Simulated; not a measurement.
## Collinear magnetic orders of hypothetical EuZn2Bi2

Aim: find out whether hypothetical EuZn2Bi2 carries moments, and which collinear order costs least.

Program: an electronic-structure code. Level of theory: PBE with U = 6 eV on Eu f; plane-wave spin-polarised DFT, collinear, default PAW files, relaxation of atoms and cell. Results are calculated unless marked as measured.

### 1. Starting point

It takes space group P-3m1 (No. 164, trigonal). Conventional cell: a = 4.442 Å, b = 4.442 Å, c = 7.300 Å, α = 90.00°, β = 90.00°, γ = 120.00°. Nearest to Eu lie 6 Bi at 3.13 Å. Zn has 4 Bi at 2.70 to 2.86 Å nearest. Nearest to Bi lie 4 Zn at 2.70 to 2.86 Å and 3 Eu at 3.13 Å. invented: EuCd2P2 (P-3m1) with Bi for P, Zn for Cd. Farther neighbours are not listed.

### 2. Coarse relaxation

Cell and atoms are relaxed together, until forces and stress fall under their thresholds.

The input, input.yaml:

```yaml
crystal:
  lattice:
    - [4.441663, 0.0, 0.0]
    - [-2.220832, 3.846593, 0.0]
    - [0.0, 0.0, 7.300153]
  atoms:
    - { symbol: Eu, position: [0.0, 0.0, 0.0], spin: 7.0 }
    - { symbol: Zn, position: [0.66666667, 0.33333333, 0.36159118] }
    - { symbol: Zn, position: [0.33333333, 0.66666667, 0.63840882] }
    - { symbol: Bi, position: [0.66666667, 0.33333333, 0.75297234] }
    - { symbol: Bi, position: [0.33333333, 0.66666667, 0.24702766] }
magnetization:
  spin_polarized: true
kpoints:
  mp_grid: { grid: [8, 8, 4] }
hamiltonian:
  xc: pbe
  hubbard: { sites: [{ species: Eu, l: f, u_eff: 6.0 }] }
scf:
  occupations: { method: fermi_dirac, width: 0.1 }
  lower_state_search: "off"
relax:
  adjacent_minimum: "off"
  f_tol: 0.05
  max_steps: 40
  cell: { stress_tol: 0.5 }
```

Run with:

```console
> dft run input.yaml --threads 2 --pin off --max-ram 5120MiB --backend cpu --events-out ev --progress --plain --runs-dir out
```

Numbers of over 12 decimals in the logs are rounded to 6 here.

The log of the run:

```text
Eu: projections on atomic orbitals take those of the free atom [Kr 4d10] 4f7 5s2 5p6 5d0 6s2, of charge +0.00 (hamiltonian.pseudopotentials.projection_atoms); the dataset's partial waves leave at most 1.0e-3 of an orbital's norm unspanned inside its sphere
Zn: projections on atomic orbitals take those of the free atom [Ar] 3d10 4s2, of charge +0.00 (hamiltonian.pseudopotentials.projection_atoms); the dataset's partial waves leave at most 6.8e-7 of an orbital's norm unspanned inside its sphere
Bi: projections on atomic orbitals take those of the free atom [Xe 4f14] 5d10 6s2 6p3, of charge +0.00 (hamiltonian.pseudopotentials.projection_atoms); the dataset's partial waves leave at most 4.7e-5 of an orbital's norm unspanned inside its sphere
Engine: dft, aarch64-unknown-linux-gnu
Pseudopotentials: kind: paw
Pseudopotential: Eu, paw, valence charge 17, recommended cutoff 420 eV (normal), Eu.paw
Pseudopotential: Zn, paw, valence charge 12, recommended cutoff 420 eV (normal), Zn.paw
Pseudopotential: Bi, paw, valence charge 15, recommended cutoff 420 eV (normal), Bi.paw
Functional definition: PBE
  parameter kappa = 0.804
  parameter beta = 0.066725
  exchange = pbe_x(kappa = kappa, mu = beta*pi^2/3)
  correlation = pbe_c(beta = beta)
Crystal: 5 atoms, lattice volume = 124.725 Å³
Basis set: ecut = 420 eV, 2443 PW (Γ), exchange–correlation on 60×60×100 points (8 copies of the dense FFT grid, shifted against one another)
Bands: 47, of which v1, the nominal top of the filled ones, is band 36 counted from 1 (35 counted from 0)
Symmetry: 12 space group operations
Space group: P-3m1 (ITA 164), of the structure as read, at distance tolerance 5.0e-5 Å
Magnetic group: BNS 164.85 (UNI 1315), of the structure as read, at distance tolerance 5.0e-5 Å
k-points: 35 of 256
Non-local potential: Eu, projectors of the file, l = 0: 3, l = 1: 2, l = 2: 2, l = 3: 3
Non-local potential: Zn, projectors of the file, l = 0: 2, l = 1: 2, l = 2: 3, l = 3: 1
Non-local potential: Bi, projectors of the file, l = 0: 2, l = 1: 2, l = 2: 2, l = 3: 2
PAW form: soft (Blöchl's): semilocal exchange-correlation on the pseudo side does not see the compensation charge
PAW one-centre angular grid: Eu, 590 points (default); XC on 64 Gauss nodes
PAW one-centre angular grid: Zn, 590 points (default); XC on 64 Gauss nodes
PAW one-centre angular grid: Bi, 590 points (default); XC on 64 Gauss nodes
Initial density: superposition of atomic densities (chi_scale 0.1, normalization cell)
Starting moments: Σ|m| = 7 μB on 1 of 5 sites
Initial wavefunctions: pseudopotential atomic-orbital guess
Functional: x = pbe(κ = 0.804, μ = 0.219515), c = pbe(β = 0.066725)
SCF iter   1: F=—  HF=-40197.753658 eV  |F-HF|=—  |Δ(HF+E_count)|=         —  Δρ=1.83e-1 (↑1.83e-1 ↓1.40e-1)  dr2=9.24e0  dr2_m=2.92e1  M=7.156 μB ∫|m|=7.755 μB  β_m=1.00  ethr=3.10e-3  ⟨swp⟩=6.9  Hψ=14247  notcnv=0
preconditioner: auto → Kerker (q_TF=auto, 2.484 Å⁻¹)  [metal: Δε(μ)=0.015 eV  Ē_g=14.671 eV  σ=0.100 eV  W_gap=0.04  n_scr=34 (ndim 8)  ℏωp=27.6 eV  f_vac=0.014  D(μ)=0.96/eV (n_scr^D=2)]
spin=Collinear: Kerker preconditioning applied to the charge; magnetization (m = ρ↑ − ρ↓) channel mixes plain (no charge-response kernel on spin).
SCF iter   2: F=—  HF=-40190.763627 eV  |F-HF|=—  |Δ(HF+E_count)|=    6.99e0  Δρ=3.40e-2 (↑3.40e-2 ↓1.74e-2)  dr2=3.67e0  dr2_m=5.59e-1  M=7.034 μB ∫|m|=7.458 μB  β_m=1.00  ethr=3.10e-3  ⟨swp⟩=3.1  Hψ=8496  notcnv=0  defer=255
SCF iter   3: F=—  HF=-40192.737655 eV  |F-HF|=—  |Δ(HF+E_count)|=    1.97e0  Δρ=7.76e-3 (↑7.76e-3 ↓6.12e-3)  dr2=9.29e-1  dr2_m=3.83e-3  M=7.008 μB ∫|m|=7.314 μB  β_m=1.00  ethr=3.10e-3  ⟨swp⟩=3.9  Hψ=6130  notcnv=0  defer=243
[...]
SCF 1 converged in 18 iterations: F = -40198.422095 eV  dr2 = 5.54e-8
[...]
relax step   1: F+E_penalty+E_count = -40198.42209474 eV  Δ(F+E_penalty+E_count) = +0.000e0 eV  max|allowed force component| = 5.414e-1 eV/Å  Δτ_max = 0.0000 Å  P = +9.030 GPa  Ω = 124.725 Å³  (18 SCF iters, dr2 threshold 1.00e-7 eV, accepted)
[...]
relax step   2: F+E_penalty+E_count = -40199.00478919 eV  Δ(F+E_penalty+E_count) = -5.827e-1 eV  max|allowed force component| = 7.793e-2 eV/Å  Δτ_max = 0.1123 Å  P = +1.539 GPa  Ω = 142.592 Å³  energy of the carried Pulay correction = -7.446e-3 eV  (10 SCF iters, dr2 threshold 5.00e-7 eV, accepted)
[...]
relax step   4: F+E_penalty+E_count = -40199.03747138 eV  Δ(F+E_penalty+E_count) = -8.280e-3 eV  max|allowed force component| = 2.685e-2 eV/Å  Δτ_max = 0.0000 Å  P = +0.298 GPa  Ω = 146.810 Å³  stress off target by 4.32e-1 GPa  SCF on the basis re-selected at this cell (its energy is not comparable with the rows above)  (9 SCF iters)
basis re-selected at this cell: Δ(F+E_penalty+E_count) = -8.280e-3 eV, ΔP = +0.001 GPa vs the last step (what re-selecting the basis moved, of the pressure what is left beyond the Pulay correction that the steps carried, after the strain that the cell walked since its last selection, with what the two solves' SCF thresholds leave and, on support functions, any second-order correction that the steps lacked; it is no measure of the basis error at this ecutwfc). The dense FFT grid was sized anew with the basis: this SCF ran on 32×32×54 points, the steps before it on 30×30×50, so part of this shift can come from that change (see relax.cell in the input reference). [rest of the remark cut]
SCF converged after 9 iterations
Magnetization: 7.0060 μB (39.0030 up, 31.9970 down)
Absolute magnetization: 7.2225 μB (∫|ρ↑−ρ↓|, with the PAW one-centre terms)
Spin contamination: 0.0393 ħ² per cell (⟨S²⟩ above its minimum at these occupations)
Per-site moments (μB) at R_I (Å): [(6.959115, 1.393374), (-0.00937338, 1.162778), (-0.00937338, 1.162778), (-0.020305, 1.162778), (-0.020305, 1.162778)]
Free energy (F): -40199.037471 eV
Harris-Foulkes:  -40199.037471 eV  (|F-HF|=2.47e-10)
Internal energy: -40199.017711 eV  (E = F + TS)
E sigma→0 (E₀):  -40199.027591 eV
Entropy (-TS):   -0.019760 eV (-3.952 meV/atom)
Fermi energy:    9.342817 eV
--- Per-component energies (eV) ---
  E_band       = -212.216447
  E_kinetic    = 1217.585428
  E_local      = -8899.317175  (includes V_loc(G=0)·N_el)
  E_nonlocal   = 2824.060312
  E_hartree    = 3425.849344
  E_xc         = -750.662544
  E_vxc        = -591.123997  (∫ρ·V_xc dr)
  E_hubbard    = 0.072617  (on-site DFT+U / exact-exchange correction)
  E_vhub       = -20.835423  (the Hubbard potential's part of the band-sum identity)
  E_paw        = -31375.138628  (= ΣΔE_a)
  E_vpaw       = -1594.285541  (= ΣTr[D̂ρ^β])
  E_aug_tail   = -0.001563  (compensation charges beyond the density's cutoff)
  E_ewald      = -6641.465502
  E_smearing   = -0.019760  (= −TS)
  E_closure    = -0.000000  (closes the sum)
  Σ components = -40199.037471   (vs F -40199.037471, Δ=0.00e0)
--- Forces (eV/Å), atoms counted from 1 ---
  atom   1  Eu     0.00000000     0.00000000     0.00000000
  atom   2  Zn     0.00000000    -0.00000000     0.01084064
  atom   3  Zn    -0.00000000     0.00000000    -0.01084064
  atom   4  Bi     0.00000000    -0.00000000    -0.02684711
  atom   5  Bi    -0.00000000     0.00000000     0.02684711
  max |Σ_I F_I| component: 3.70e-17 eV/Å
--- Stress (GPa, compression-positive) ---
        0.231392      -0.000000       0.000000
       -0.000000       0.231392      -0.000000
        0.000000      -0.000000       0.431772
  P = ⅓ Tr σ = 0.2982 GPa (2.982 kbar)
Occupation matrices written to <dir>
--- Relaxed structure (3 steps of the walk, 3 accepted, 1 SCFs on fresh bases) ---
  F+E_penalty+E_count = -40199.03747138 eV   max|allowed force component| = 2.685e-2 eV/Å   (the final SCF, on the basis selected at the relaxed cell)
  cell:  # Å, volume = 146.8095 Å³
    - [4.693367, 3.050340349846555e-7, 1.5782325892187008e-17]
    - [-2.346684, 4.064575, 0]
    - [2.5939246016981578e-17, 1.49760374139145e-17, 7.695814]
  atoms:
    - { symbol: Eu, position: [0, 0, 0] }
    - { symbol: Zn, position: [0.666667, 0.333333, 0.363000] }
    - { symbol: Zn, position: [0.333333, 0.666667, 0.637000] }
    - { symbol: Bi, position: [0.666667, 0.333333, 0.737935] }
    - { symbol: Bi, position: [0.333333, 0.666667, 0.262065] }
```

Run time: 83 s. Hardware: 2 threads of Arm Neoverse V1, shared host; peak memory 0.84 GiB.

Step by step:

```
step  energy less that of the first step (eV)  largest force component (eV/Å)  pressure (GPa)  volume (Å³)
   1                                   0.0000                          0.5414            9.03       124.73
   2                                  -0.5827                          0.0779            1.54       142.59
   3                                  -0.6071                          0.0258            0.30       146.81
  4*                                  -0.6154                          0.0268            0.30       146.81
```

Relaxation steps marked * repeat the geometry before them on a plane-wave basis chosen anew for their cell, so energy and pressure can jump there.

The run keeps the 12 symmetry operations that it works with, so distortions that break them were not tested.

```
conventional cell, symmetrised  before  after   change
                         a (Å)   4.442  4.693   +5.7 %
                         b (Å)   4.442  4.693   +5.7 %
                         c (Å)   7.300  7.696   +5.4 %
              volume (Å³/atom)   24.95  29.36  +17.7 %
```

The atoms that moved most (Å, as changes of fractional coordinates times the final cell):

```
atom     dx     dy      dz  length
 Bi4  0.000  0.000  -0.116   0.116
 Bi5  0.000  0.000   0.116   0.116
 Zn3  0.000  0.000  -0.011   0.011
 Zn2  0.000  0.000   0.011   0.011
```

The relaxation ends with a largest force component of 0.027 eV/Å and a pressure of 0.30 GPa.

### 3. Relaxation

This relaxation starts from the cell in which the run before ended, with a plane-wave basis chosen for that cell.

input.yaml, the sections that differ from step 2:

```yaml
crystal:
  lattice:
    - [4.69336713, 3.1e-07, 0.0]
    - [-2.34668383, 4.06457501, 0.0]
    - [0.0, 0.0, 7.69581397]
  atoms:
    - { symbol: Eu, position: [0.0, 0.0, 0.0], spin: 7.0 }
    - { symbol: Zn, position: [0.66666667, 0.33333333, 0.36299956] }
    - { symbol: Zn, position: [0.33333333, 0.66666667, 0.63700044] }
    - { symbol: Bi, position: [0.66666667, 0.33333333, 0.73793534] }
    - { symbol: Bi, position: [0.33333333, 0.66666667, 0.26206466] }
kpoints:
  mp_grid: { grid: [12, 12, 6] }
relax:
  adjacent_minimum: "off"
  f_tol: 0.01
  max_steps: 60
  cell: {}
# magnetization, hamiltonian, scf: as in step 2
```

The log of the run:

```text
[...]
Crystal: 5 atoms, lattice volume = 146.810 Å³
Basis set: ecut = 420 eV, 2875 PW (Γ), exchange–correlation on 64×64×108 points (8 copies of the dense FFT grid, shifted against one another)
Bands: 47, of which v1, the nominal top of the filled ones, is band 36 counted from 1 (35 counted from 0)
Symmetry: 12 space group operations
[...]
k-points: 100 of 864
[...]
Starting moments: Σ|m| = 7 μB on 1 of 5 sites
[...]
SCF iter   1: F=—  HF=-40197.882454 eV  |F-HF|=—  |Δ(HF+E_count)|=         —  Δρ=1.70e-1 (↑1.70e-1 ↓1.28e-1)  dr2=6.27e0  dr2_m=2.97e1  M=7.105 μB ∫|m|=7.721 μB  β_m=1.00  ethr=3.10e-3  ⟨swp⟩=6.8  Hψ=40189  notcnv=0
[...]
SCF iter   5: F=—  HF=-40197.594316 eV  |F-HF|=—  |Δ(HF+E_count)|=    1.87e0  Δρ=3.30e-3 (↑1.60e-3 ↓3.30e-3)  dr2=2.08e-2  dr2_m=5.79e-3  M=6.999 μB ∫|m|=7.244 μB  β_m=0.30  ethr=6.14e-5  ⟨swp⟩=2.1  Hψ=18709  notcnv=0  defer=577
[...]
spin-set hold released at iteration 5 (site moments contracting): the magnetisation degrees of freedom join the quasi-Newton model from the next iteration; the mixer history was flushed
SCF iter   6: F=—  HF=-40198.274032 eV  |F-HF|=—  |Δ(HF+E_count)|=   6.80e-1  Δρ=3.39e-3 (↑2.43e-3 ↓3.39e-3)  dr2=1.35e-2  dr2_m=9.85e-3  M=6.998 μB ∫|m|=7.235 μB  β_m=0.61  ethr=2.93e-5  ⟨swp⟩=2.2  Hψ=16775  notcnv=0  defer=577
[...]
SCF iter  15: F=-40199.040277 eV  HF=-40199.040277 eV  |F-HF|=8.37e-10  |Δ(HF+E_count)|=   4.49e-8  Δρ=1.66e-6 (↑1.66e-6 ↓9.95e-7)  dr2=1.21e-8  dr2_m=1.40e-9  M=6.997 μB ∫|m|=7.224 μB  ethr=1.41e-10  ⟨swp⟩=4.6  Hψ=31329  notcnv=0
SCF 1 converged in 15 iterations: F = -40199.040277 eV  dr2 = 1.21e-8
[...]
relax step   1: F+E_penalty+E_count = -40199.04027688 eV  Δ(F+E_penalty+E_count) = +0.000e0 eV  max|allowed force component| = 2.242e-2 eV/Å  Δτ_max = 0.0000 Å  P = +0.310 GPa  Ω = 146.810 Å³  (15 SCF iters, dr2 threshold 1.00e-7 eV, accepted)
[...]
relax step   2: F+E_penalty+E_count = -40199.04147071 eV  Δ(F+E_penalty+E_count) = -1.194e-3 eV  max|allowed force component| = 9.689e-3 eV/Å  Δτ_max = 0.0105 Å  P = +0.005 GPa  Ω = 148.174 Å³  energy of the carried Pulay correction = -5.150e-4 eV  (8 SCF iters, dr2 threshold 3.94e-7 eV, accepted)
[...]
relax step   4: F+E_penalty+E_count = -40199.04213786 eV  Δ(F+E_penalty+E_count) = -5.470e-4 eV  max|allowed force component| = 4.535e-3 eV/Å  Δτ_max = 0.0000 Å  P = -0.013 GPa  Ω = 148.229 Å³  stress off target by 2.24e-2 GPa  SCF on the basis re-selected at this cell (its energy is not comparable with the rows above)  (9 SCF iters)
[...]
SCF converged after 9 iterations
Magnetization: 6.9975 μB (38.9988 up, 32.0012 down)
Absolute magnetization: 7.2269 μB (∫|ρ↑−ρ↓|, with the PAW one-centre terms)
[...]
Per-site moments (μB) at R_I (Å): [(6.961780, 1.400248), (-0.010455, 1.164421), (-0.010455, 1.164421), (-0.021086, 1.164421), (-0.021086, 1.164421)]
Free energy (F): -40199.042138 eV
[...]
Internal energy: -40199.023204 eV  (E = F + TS)
E sigma→0 (E₀):  -40199.032671 eV
Entropy (-TS):   -0.018934 eV (-3.787 meV/atom)
Fermi energy:    9.221040 eV
[...]
--- Forces (eV/Å), atoms counted from 1 ---
  atom   1  Eu    -0.00000000     0.00000000     0.00000000
  atom   2  Zn    -0.00000000     0.00000000     0.00453512
  atom   3  Zn     0.00000000    -0.00000000    -0.00453512
  atom   4  Bi    -0.00000000     0.00000000    -0.00182033
  atom   5  Bi     0.00000000    -0.00000000     0.00182033
  max |Σ_I F_I| component: 5.55e-17 eV/Å
--- Stress (GPa, compression-positive) ---
       -0.022430      -0.000000       0.000000
       -0.000000      -0.022430      -0.000000
        0.000000      -0.000000       0.007010
  P = ⅓ Tr σ = -0.0126 GPa (-0.126 kbar)
Occupation matrices written to <dir>
--- Relaxed structure (3 steps of the walk, 3 accepted, 1 SCFs on fresh bases) ---
[...]
cell:  # Å, volume = 148.2290 Å³
    - [4.700115, 3.0844061717407235e-7, 2.851766121627933e-18]
    - [-2.350058, 4.070418, -1.910320668051803e-19]
    - [4.676101448476097e-18, 2.3380511845352532e-18, 7.747928]
  atoms:
    - { symbol: Eu, position: [0, 0, 0] }
    - { symbol: Zn, position: [0.666667, 0.333333, 0.363588] }
    - { symbol: Zn, position: [0.333333, 0.666667, 0.636412] }
    - { symbol: Bi, position: [0.666667, 0.333333, 0.736780] }
    - { symbol: Bi, position: [0.333333, 0.666667, 0.263220] }
```

Run time: 3.9 min. Hardware: 2 threads; peak memory 1.5 GiB; 7.4 min of CPU time.

Step by step:

```
step  energy less that of the first step (eV)  largest force component (eV/Å)  pressure (GPa)  volume (Å³)
   1                                   0.0000                          0.0224            0.31       146.81
   2                                  -0.0012                          0.0097            0.00       148.17
   3                                  -0.0013                          0.0045           -0.01       148.23
  4*                                  -0.0019                          0.0045           -0.01       148.23
```

Relaxation steps marked * repeat the geometry before them on a plane-wave basis chosen anew for their cell, so energy and pressure can jump there.

Forces are held to the 12 operations that the run works with; a distortion that breaks them can't arise in this run.

```
conventional cell, symmetrised  before  after  change
                         a (Å)   4.693  4.700  +0.1 %
                         b (Å)   4.693  4.700  +0.1 %
                         c (Å)   7.696  7.748  +0.7 %
              volume (Å³/atom)   29.36  29.65  +1.0 %
```

Final coordinates:

```cif
data_structure
_symmetry_space_group_name_H-M 'P 1'
_symmetry_Int_Tables_number 1
_cell_length_a 4.7001
_cell_length_b 4.7001
_cell_length_c 7.7479
_cell_angle_alpha 90.000
_cell_angle_beta 90.000
_cell_angle_gamma 120.000
_cell_volume 148.23
loop_
_atom_site_label
_atom_site_type_symbol
_atom_site_fract_x
_atom_site_fract_y
_atom_site_fract_z
_atom_site_occupancy
Eu1 Eu 0.00000 0.00000 0.00000 1
Zn2 Zn 0.66667 0.33333 0.36359 1
Zn3 Zn 0.33333 0.66667 0.63641 1
Bi4 Bi 0.66667 0.33333 0.73678 1
Bi5 Bi 0.33333 0.66667 0.26322 1
```

The relaxation ends with a largest force component of 0.0045 eV/Å and a pressure of -0.01 GPa.

(Part 1 of 2 ends here.)

[Logs and program files are shortened in this print: banners, set-up blocks, solver, clock and traceback lines can be left out without a mark of their own.]

[Logs are printed without paths, hosts, clocks, repeated set-up lines and the standing remarks that a program may print on its own settings, such as how far it seeks lower states.]

[Hosts, paths, dates, database ids (printed as entryN), source tags and the programs' standing remarks are cut or masked in the printed files.]

[Where a cell is said to come from a database of computed structures, the database is the Materials Project.]
